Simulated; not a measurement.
**ZrVC (model structure): optical spectrum from first principles**

Symmetry: P4/nmm, No. 129, tetragonal system. Conventional cell: a = 3.343 Å, b = 3.343 Å, c = 6.741 Å, α = 90.00°, β = 90.00°, γ = 90.00°. Nearest to Zr lie 5 C at 2.51 to 2.80 Å. Nearest to V lie 4 C at 2.28 Å and 4 V at 2.36 Å. C has 4 V at 2.28 Å and 5 Zr at 2.51 to 2.80 Å nearest. Farther neighbours are not listed.

```
method                                                                : DFT, PBE, plane-wave PAW, default files, scalar-relativistic, independent-particle optical response without local fields (and 2 further levels or steps)
program                                                               : unnamed code
settings of one run                                                   : response mesh 10×10×5, line width 0.2 eV, carrier damping 0.2 eV, cutoff 420 eV, Fermi-Dirac occupations, smearing width 0.1 eV, geometry relaxed
cost                                                                  : 3 runs, 5.6 min in all on 2 threads of Arm Neoverse V2, shared host (the runs of this entry)
notes                                                                 : The structure was built from a prototype and need not be the compound’s stable phase. The program’s warnings: optics on partly filled bands. The Fermi-Dirac width of 0.1 eV acts as an electron temperature of 1200 K in the carriers’ term. In the base run ε includes the program’s bounded estimate of what the bands above those summed add. Along x the bare Drude plasma energy is 5.0 eV; Re ε first rises through zero at 1.05 eV, far lower, because interband transitions screen the carriers. Im ε is 26 there, so the loss peak at that energy is weak. [rest of the remark cut]
gap on the path                                                       : 0 eV
main peak of the optical conductivity above 1 eV, first axis          : 5.48 eV
Drude plasma energy, first axis                                       : 4.96 eV
centre of weight of the strongest loss peak in the window, first axis : 20.3 eV
```

At this level (PBE, independent particles) ZrVC is a metal with a Drude plasma energy of 5.0 eV along x, 5.0 eV along y and 2.8 eV along z; it reflects 50 % at 550 nm for E ∥ x. The cell shrank by 4.4 % in volume.

[Logs are printed without paths, hosts, clocks, repeated set-up lines and the standing remarks that a program may print on its own settings, such as how far it seeks lower states.]

[Hosts, paths, dates, database ids (printed as entryN), source tags and the programs' standing remarks are cut or masked in the printed files.]
